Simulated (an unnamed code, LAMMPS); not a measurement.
# Settings and their price: aqueous K+ and SO4 2-, 1.1 mol of salt per kg of water at 280 K (154 atoms)

Density of this cell: 1.15 g/cm³. The cell holds 154 atoms: 53 O, 1 S, 98 H and 2 K. Its edges and angles: a = 11.520 Å, b = 11.520 Å, c = 11.520 Å, α = 90.0°, β = 90.0°, γ = 90.0°. 49 H2O, 2 K+, 1 SO4 2- placed at random, at 1.15 g/cm³; overlaps pushed apart, then 10 ps at 420 K with Joung-Cheatham ions (J. Phys. Chem. B 112, 9020 (2008)); MMFF94 bonds, angles, torsions, charges and radii (Halgren, J. Comput. Chem. 17, 490 (1996)) in harmonic and 12-6 forms; SPC/E water (Berendsen, Grigera and Straatsma, J. Phys. Chem. 91, 6269 (1987)); charges of ions scaled by 0.85. Snapshot after 20 ps at 280 K and fixed volume.

Geometry: as in the input.

Reference run: Kohn-Sham DFT, PBE+D4, PAW (set soft_2), plane waves (unnamed code), cutoff 420 eV, Γ point, gaussian smearing of 0.05 eV.

- r.m.s. force component: 0.5782 eV/Å
- pressure: -1.699 GPa
- gap (highest filled to lowest empty level): 3.989 eV
- SCF cycles: 9
- time: 24 s on 4 threads of Arm Neoverse V2, shared host

**Question.** The same geometry is run again with each of these changes. How far do the results move, and how long does each run take?
- support functions low
- cutoff 500 eV
- support functions medium
- cutoff 250 eV
- dispersion D3(BJ)
- charge +1 (smearing 0.025 eV, spin polarised)

Each row is set against the plane-wave reference (Kohn-Sham DFT, PBE+D4, PAW (set soft_2), plane waves; r.m.s. force component 0.578 eV/Å). Energies are set beside the reference only for runs with its functional, potentials and electron count. The program adds a Pulay correction for the finite basis to its stress, so pressure follows the cutoff otherwise than in a code without one. Times are for 4 threads of Arm Neoverse V2, shared host. The reference's time includes ELF and grids, which some other runs skip.

| run | Δ force, r.m.s. (meV/Å) | share of r.m.s. force (%) | Δ energy (meV/atom) | Δ pressure (GPa) | Δ gap (eV) | cycles | time | host memory (GiB) |
| --- | --- | --- | --- | --- | --- | --- | --- | --- |
| reference | - | - | - | - | - | 9 | 24 s | 1.9 |
| support functions low | 12.4 | 2.15 | -5.92 | -0.0771 | 1.0e-4 | 11 | 2.3 min | 3.6 |
| cutoff 500 eV | 5.79 | 1.00 | -3.91 | -0.0319 | 0.0011 | 9 | 29 s | 2.4 |
| support functions medium | 12.4 | 2.14 | -5.92 | -0.0769 | 2.0e-4 | 12 | 2.5 min | 3.7 |
| cutoff 250 eV | 151 | 26.1 | 723 | -1.25 | -0.170 | 9 | 15 s | 1.0 |
| dispersion D3(BJ) | 5.78 | 1.00 | - | -0.0597 | 0 | 9 | 21 s | 1.9 |
| charge +1 (smearing 0.025 eV, spin polarised) | 57.0 | 9.86 | - | - | - | 39 | 71 s | 3.1 |

The change to dispersion D3(BJ) moves the forces by 5.8 meV/Å r.m.s. (1.0 %). Among numerical settings the force difference runs from 5.8 meV/Å (cutoff 500 eV) to 151 meV/Å (cutoff 250 eV). The tighter setting cutoff 500 eV moves forces by 1.0 %, so the reference isn't converged in that respect. At 154 atoms the fastest of the runs at a preset level, support functions low, takes roughly 5.7 times the time of plane waves (whose run also made extra analyses, so the like-for-like ratio is larger), in 11 SCF cycles against 9. Differences between support functions and plane waves include what basis error the plane-wave run still has. 

[Hosts, paths, dates, database ids (printed as entryN), source tags and the programs' standing remarks are cut or masked in the printed files.]

[The MMFF94 radii named for the starting cell were scaled by 0.96; in molecules described by MMFF94, hydrogen bound to N, O or S took a small fixed 12-6 site in their place.]
